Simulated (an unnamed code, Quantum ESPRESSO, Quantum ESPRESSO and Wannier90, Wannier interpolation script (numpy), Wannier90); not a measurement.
## HfTc: spin Hall conductivity from Wannier functions

How well does HfTc turn a charge current into a spin current?

Program: Quantum ESPRESSO and Wannier90. Level of theory: PBE, plane waves, spinors with spin–orbit coupling; Wannier interpolation. Results are calculated unless marked as measured.

Most raw output is cut from this account.

## Step 1: Starting point

Symmetry: Pm-3m, No. 221, cubic system. Conventional cell: a = 3.270 Å, b = 3.270 Å, c = 3.270 Å, α = 90.00°, β = 90.00°, γ = 90.00°. Hf has 8 Tc at 2.83 Å nearest. Tc has 8 Hf at 2.83 Å nearest. Farther neighbours are not listed.

The cell is taken from the Crystallography Open Database. 

## Step 2: Self-consistent run

A spin Hall current needs spin–orbit coupling here, so the states are spinors from the start. The run fixes the density and the energy scale for the windows of the Wannier step.

scf.in

```
&control
  calculation = 'scf', prefix = 'w', outdir = './tmp', pseudo_dir = './pseudo'
/
&system
  ibrav = 0, nat = 2, ntyp = 2
  ecutwfc = 71
  occupations = 'smearing', smearing = 'mp', degauss = 0.009996
  nbnd = 55
  noncolin = .true., lspinorb = .true.
/
&electrons
  conv_thr = 1e-09, mixing_beta = 0.4, mixing_mode = 'TF', electron_maxstep = 100
/
CELL_PARAMETERS angstrom
 3.27000000 0.00000000 0.00000000
 0.00000000 3.27000000 0.00000000
 0.00000000 0.00000000 3.27000000
ATOMIC_SPECIES
 Hf 1.0 Hf.upf
 Tc 1.0 Tc.upf
ATOMIC_POSITIONS crystal
 Hf 0.00000000 0.00000000 0.00000000
 Tc 0.50000000 0.50000000 0.50000000
K_POINTS automatic
 7 7 7 0 0 0
```

On the command line:

```
$ OMP_NUM_THREADS=1 mpirun -n 2 pw.x -nk 2 -in scf.in > scf.out
```

Run time: 46 s. Hardware: 2 MPI ranks of Arm Neoverse V1, shared host.

Numbers from this step:

```yaml
fermi_energy: 17.99 eV
```

The run, held to time reversal, converged; its Fermi energy lies at 17.99 eV on this program's zero.

## Step 3: Reference path

A path that lies mostly off the mesh serves as the test of the interpolation.

bands.in

```
&control
  calculation = 'bands', prefix = 'w', outdir = './tmp', pseudo_dir = './pseudo', verbosity = 'low'
/
&system
  ibrav = 0, nat = 2, ntyp = 2
  ecutwfc = 71
  occupations = 'smearing', smearing = 'mp', degauss = 0.009996
  nbnd = 55
  noncolin = .true., lspinorb = .true.
/
&electrons
  conv_thr = 1e-09, mixing_beta = 0.4, mixing_mode = 'TF', electron_maxstep = 100, diago_full_acc = .true.
/
CELL_PARAMETERS angstrom
 3.27000000 0.00000000 0.00000000
 0.00000000 3.27000000 0.00000000
 0.00000000 0.00000000 3.27000000
ATOMIC_SPECIES
 Hf 1.0 Hf.upf
 Tc 1.0 Tc.upf
ATOMIC_POSITIONS crystal
 Hf 0.00000000 0.00000000 0.00000000
 Tc 0.50000000 0.50000000 0.50000000
K_POINTS crystal_b
6
 0.00000000 0.00000000 0.00000000 10
 0.00000000 0.50000000 0.00000000 10
 0.50000000 0.50000000 0.00000000 10
 0.00000000 0.00000000 0.00000000 10
 0.50000000 0.50000000 0.50000000 10
 0.00000000 0.50000000 0.00000000 10
```

On the command line:

```
$ OMP_NUM_THREADS=1 mpirun -n 2 pw.x -nk 2 -in bands.in > bands.out
```

Wall time 95 s (2 MPI ranks); 3.1 min of CPU time.

## Step 4: States on the Wannier mesh

This interface needs every point of a uniform mesh, without symmetry, and many empty states for the outer window.

nscf.in

```
&control
  calculation = 'nscf', prefix = 'w', outdir = './tmp', pseudo_dir = './pseudo', verbosity = 'low'
/
&system
  ibrav = 0, nat = 2, ntyp = 2
  ecutwfc = 71
  occupations = 'smearing', smearing = 'mp', degauss = 0.009996
  nbnd = 90
  noncolin = .true., lspinorb = .true.
  nosym = .true., noinv = .true.
/
&electrons
  conv_thr = 1e-09, mixing_beta = 0.4, mixing_mode = 'TF', electron_maxstep = 100, diago_full_acc = .true.
/
CELL_PARAMETERS angstrom
 3.27000000 0.00000000 0.00000000
 0.00000000 3.27000000 0.00000000
 0.00000000 0.00000000 3.27000000
ATOMIC_SPECIES
 Hf 1.0 Hf.upf
 Tc 1.0 Tc.upf
ATOMIC_POSITIONS crystal
 Hf 0.00000000 0.00000000 0.00000000
 Tc 0.50000000 0.50000000 0.50000000
K_POINTS crystal
64
 0.0000000000 0.0000000000 0.0000000000 0.01562500
 0.0000000000 0.0000000000 0.2500000000 0.01562500
 0.0000000000 0.0000000000 0.5000000000 0.01562500
 ... (the rest of the uniform mesh)
```

On the command line:

```
$ OMP_NUM_THREADS=1 mpirun -n 2 pw.x -nk 2 -in nscf.in > nscf.out
```

Run time: 4.2 min. Hardware: 2 MPI ranks.

## Step 5: The interface to Wannier90

Overlaps between neighbouring points give spreads and the position operator; the spin matrices serve the spin current.

pw2wan.in

```
&inputpp
  outdir = './tmp', prefix = 'w', seedname = 'w'
  write_mmn = .true., write_amn = .true., write_spn = .true., spn_formatted = .true.
/
```

On the command line:

```
$ OMP_NUM_THREADS=1 mpirun -n 2 pw2wannier90.x -in pw2wan.in > pw2wannier90.out
```

The job ended after 43 s (2 MPI ranks; 87 s of CPU time).

## Step 6: Wannier90

The subspace is chosen for smoothness across the zone with the frozen states kept; with no localisation steps the functions are the projections of the trial orbitals on that subspace.

w.win

```
num_wann = 36
num_bands = 74
exclude_bands = 1-16
dis_win_max = 59.36
dis_froz_max = 20.99
dis_num_iter = 100
dis_conv_tol = 1e-7
dis_mix_ratio = 0.8
num_iter = 0
conv_tol = 1e-6
conv_window = 4
num_print_cycles = 50
guiding_centres = true
spinors = true
spn_formatted = true
write_u_matrices = true
begin projections
f=0.000000,0.000000,0.000000:s;p;d
f=0.500000,0.500000,0.500000:s;p;d
end projections
begin unit_cell_cart
ang
 3.27000000 0.00000000 0.00000000
 0.00000000 3.27000000 0.00000000
 0.00000000 0.00000000 3.27000000
end unit_cell_cart
begin atoms_frac
Hf 0.00000000 0.00000000 0.00000000
Tc 0.50000000 0.50000000 0.50000000
end atoms_frac
mp_grid = 4 4 4
begin kpoints
 0.0000000000 0.0000000000 0.0000000000
 0.0000000000 0.0000000000 0.2500000000
 0.0000000000 0.0000000000 0.5000000000
 ... (the rest of the uniform mesh)
end kpoints
```

On the command line:

```
$ OMP_NUM_THREADS=1 mpirun -n 2 wannier90.x w > wannier90.out
```

Wannier90's subspace iteration was stopped at its cap, which is common practice; the check of the interpolation is the first test of the model.

Numbers from this step:

| Quantity | Value |
| --- | --- |
| gauge-invariant spread | 33.66 Å² |
| diagonal spread | 0.001162 Å² |
| off-diagonal spread | 23.30 Å² |
| total spread | 56.96 Å² |

## Step 7: Check of the interpolation

Before any sum the model is held against the path.

w.win

```
(the same file with)
geninterp = true
```

On the command line:

```
$ OMP_NUM_THREADS=1 postw90.x w > geninterp.out
```

Wannier model against the run's bands. The electronic bands at the labelled points (eV, zero at the Fermi level; # counts the bands kept):

```tsv
point	#7	#8	#9	#10	#11	#12	#13	#14
Γ	-0.20	-0.20	-0.20	-0.20	0.00	0.00	3.67	3.67
halfway	-0.34	-0.34	-0.19	-0.19	0.27	0.27	1.97	1.97
X	-0.40	-0.40	-0.16	-0.16	0.05	0.05	0.76	0.76
halfway	-1.01	-1.01	-0.93	-0.93	0.00	0.00	2.11	2.11
M	-1.82	-1.82	1.77	1.77	1.81	1.81	2.31	2.31
halfway	-1.05	-1.05	-0.62	-0.62	0.06	0.06	2.26	2.26
Γ	-0.20	-0.20	-0.20	-0.20	0.00	0.00	3.67	3.67
halfway	-1.51	-1.51	-1.36	-1.36	-1.32	-1.32	3.40	3.40
R	-0.78	-0.78	-0.69	-0.69	-0.69	-0.69	1.91	1.91
halfway	-1.63	-1.63	-1.00	-1.00	-0.14	-0.14	2.29	2.29
X	-0.40	-0.40	-0.16	-0.16	0.05	0.05	0.76	0.76
```

The same for DFT:

```tsv
point	#7	#8	#9	#10	#11	#12	#13	#14
Γ	-0.20	-0.20	-0.20	-0.20	0.00	0.00	3.45	3.45
X	-0.40	-0.40	-0.16	-0.16	0.05	0.05	0.76	0.76
M	-1.82	-1.82	1.77	1.77	1.81	1.81	2.31	2.31
Γ	-0.20	-0.20	-0.20	-0.20	0.00	0.00	3.45	3.45
R	-0.78	-0.78	-0.69	-0.69	-0.69	-0.69	1.91	1.91
X	-0.40	-0.40	-0.16	-0.16	0.05	0.05	0.76	0.76
```

Read from the output:

```
miss along the path near the Fermi energy, r.m.s.  : 0.0228 eV
miss along the path near the Fermi energy, largest : 0.1317 eV
```

## Step 8: Sums over the zone

The spin Berry curvature peaks sharply where spin–orbit coupling splits states near the Fermi energy, so the sum is repeated on finer meshes, and a temperature smooths the occupation step.

A script takes Wannier90's subspace and gauge as they are, with no iterations of its own, and reads the exact spin matrices. Pairs of states closer than 0.02 eV are damped in the spin and orbital sums (the key broadening serves the optics alone). Meshes are rounded to multiples of the Wannier mesh, and the results are averaged over the point group, which imposes its zeros and equalities. 

berry.in

```
seed = w
model = wannier90
reduce_mesh = true
fermi_energy = 17.98806
temperature = 300
threads = 2
electrons = 11
meshes = 24 24 24  52 52 52  76 76 76
outer_window = 10.98 59.36
frozen_window = 10.98 20.99
broadening = 0.1
```

On the command line:

```
$ python berry.py berry.in
```

Run time: 51 s. Hardware: 2 threads; peak memory 0.35 GiB; 99 s of CPU time.

Counting electrons on the dense mesh moves the Fermi energy by +50 meV from the typed one; the mesh and smearing of the self-consistent run and the miss of the model all enter. All sums of the script use the moved value.

The model follows the run's bands within 1.5 eV of the Fermi energy to 23 meV r.m.s. and 132 meV at worst, inside the 50 and 400 meV that were set as limits.

On the meshes from coarse to fine the spin Hall component z:xy at 300 K reads -64, -65 and -65 (hbar/e) S/cm. The last step changes it by under 1 %, so at the Fermi energy the sum has settled for this model.

T = 300 K, mesh [76, 76, 76]. The spin Hall conductivity, z:xy = x:yz = y:zx by shift of the Fermi energy, zero at the neutral filling:

```tsv
shift of the Fermi energy (eV)	spin Hall conductivity, z:xy = x:yz = y:zx ((hbar/e) S/cm)
-1.50	-68.2
-1.35	-208
-1.20	-378
-1.05	-548
-0.95	-469
-0.80	262
-0.65	671
-0.50	578
-0.35	72.9
-0.20	-73.4
-0.05	-85.1
0.00	-65.2
0.05	-43.6
0.20	-2.6
0.35	41.4
0.50	90.6
0.65	80.6
0.80	79.5
0.95	88.1
1.05	95.3
1.20	108
1.35	125
1.50	152
```

## Step 9: Spin Hall conductivity by postw90

postw90 gives one component by its own formula, as a check of size and sign.

w.win

```
(the same file with)
berry = true
berry_task = shc
shc_method = qiao
berry_kmesh = 12 12 12
shc_alpha = 1
shc_beta = 2
shc_gamma = 3
kubo_adpt_smr = false
kubo_smr_fixed_en_width = 0.02
fermi_energy_min = 16.9881
fermi_energy_max = 18.9881
fermi_energy_step = 0.1
```

On the command line:

```
$ OMP_NUM_THREADS=1 mpirun -n 2 postw90.x w > shc.out
```

T = 0 K, mesh [12, 12, 12]. Spin Hall conductivity, z:xy against shift of the Fermi energy, zero at the Fermi energy typed for the model:

```tsv
shift of the Fermi energy (eV)	spin Hall conductivity, z:xy ((hbar/e) S/cm)
-1.000	-2503
-0.900	-484
-0.800	-2103
-0.700	725
-0.600	716
-0.500	162
-0.400	589
-0.300	206
-0.200	-105
-0.100	27.4
0.000	34
0.100	66.3
0.200	67.7
0.300	30.3
0.400	37.4
0.500	123
0.600	143
0.700	146
0.800	145
0.900	117
1.000	111
```

The scan is centred on the Fermi energy typed for the model. At zero temperature and on this coarse mesh it is a rough check: at zero shift it gives 34, and the dense sum at 300 K gave -65.2 for this component, at a Fermi energy moved by +50 meV.

## Step 10: Size in conductance quanta

The volume an atom is 17.48 Å³, and its cube root, d = 2.60 Å, serves as a length scale. One conductance quantum over that length gives (e²/h)/d = 3.874×10⁻⁵ S / 2.60×10⁻⁸ cm = 1490 S/cm. The computed -65 (ħ/e) × S/cm is -0.04 of that. For a sample with a resistivity of 50 μΩ cm (σ = 2×10⁴ S/cm, a value assumed for the example) the spin Hall angle, θ = (2e/ħ) σ_s/σ, would be 2 × -65/20000 = -0.65 %; authors who leave out the factor 2 quote half of that.

## Step 11: What came out

```yaml
spin_hall_conductivity_z_xy_spin_current_field_at_300_k: -65 (hbar/e) S/cm
wannier_functions: 36, miss along the path 23 meV r.m.s. near the Fermi energy
```

What this shows: The spin Hall conductivity z:xy is -65 (hbar/e) S/cm, a small value. Within ±1.0 eV this spin Hall component is largest in size, about 674, with the Fermi energy shifted by -0.60 eV, and it changes sign in that range; away from zero shift the mesh wasn't checked. Only the intrinsic part is computed; wherever there are carriers, scattering adds side-jump and skew parts of either sign.

[Logs and program files are shortened in this print: banners, set-up blocks, solver, clock and traceback lines can be left out without a mark of their own.]

[Logs are printed without paths, hosts, clocks, repeated set-up lines and the standing remarks that a program may print on its own settings, such as how far it seeks lower states.]

[Hosts, paths, dates, database ids (printed as entryN), source tags and the programs' standing remarks are cut or masked in the printed files.]

[Where a cell is said to come from a database of computed structures, the database is the Materials Project.]

[Lattice constants of own cells that a recipe calls measured were typed without a cited source.]

[This study's Quantum ESPRESSO runs used version 7.5.]
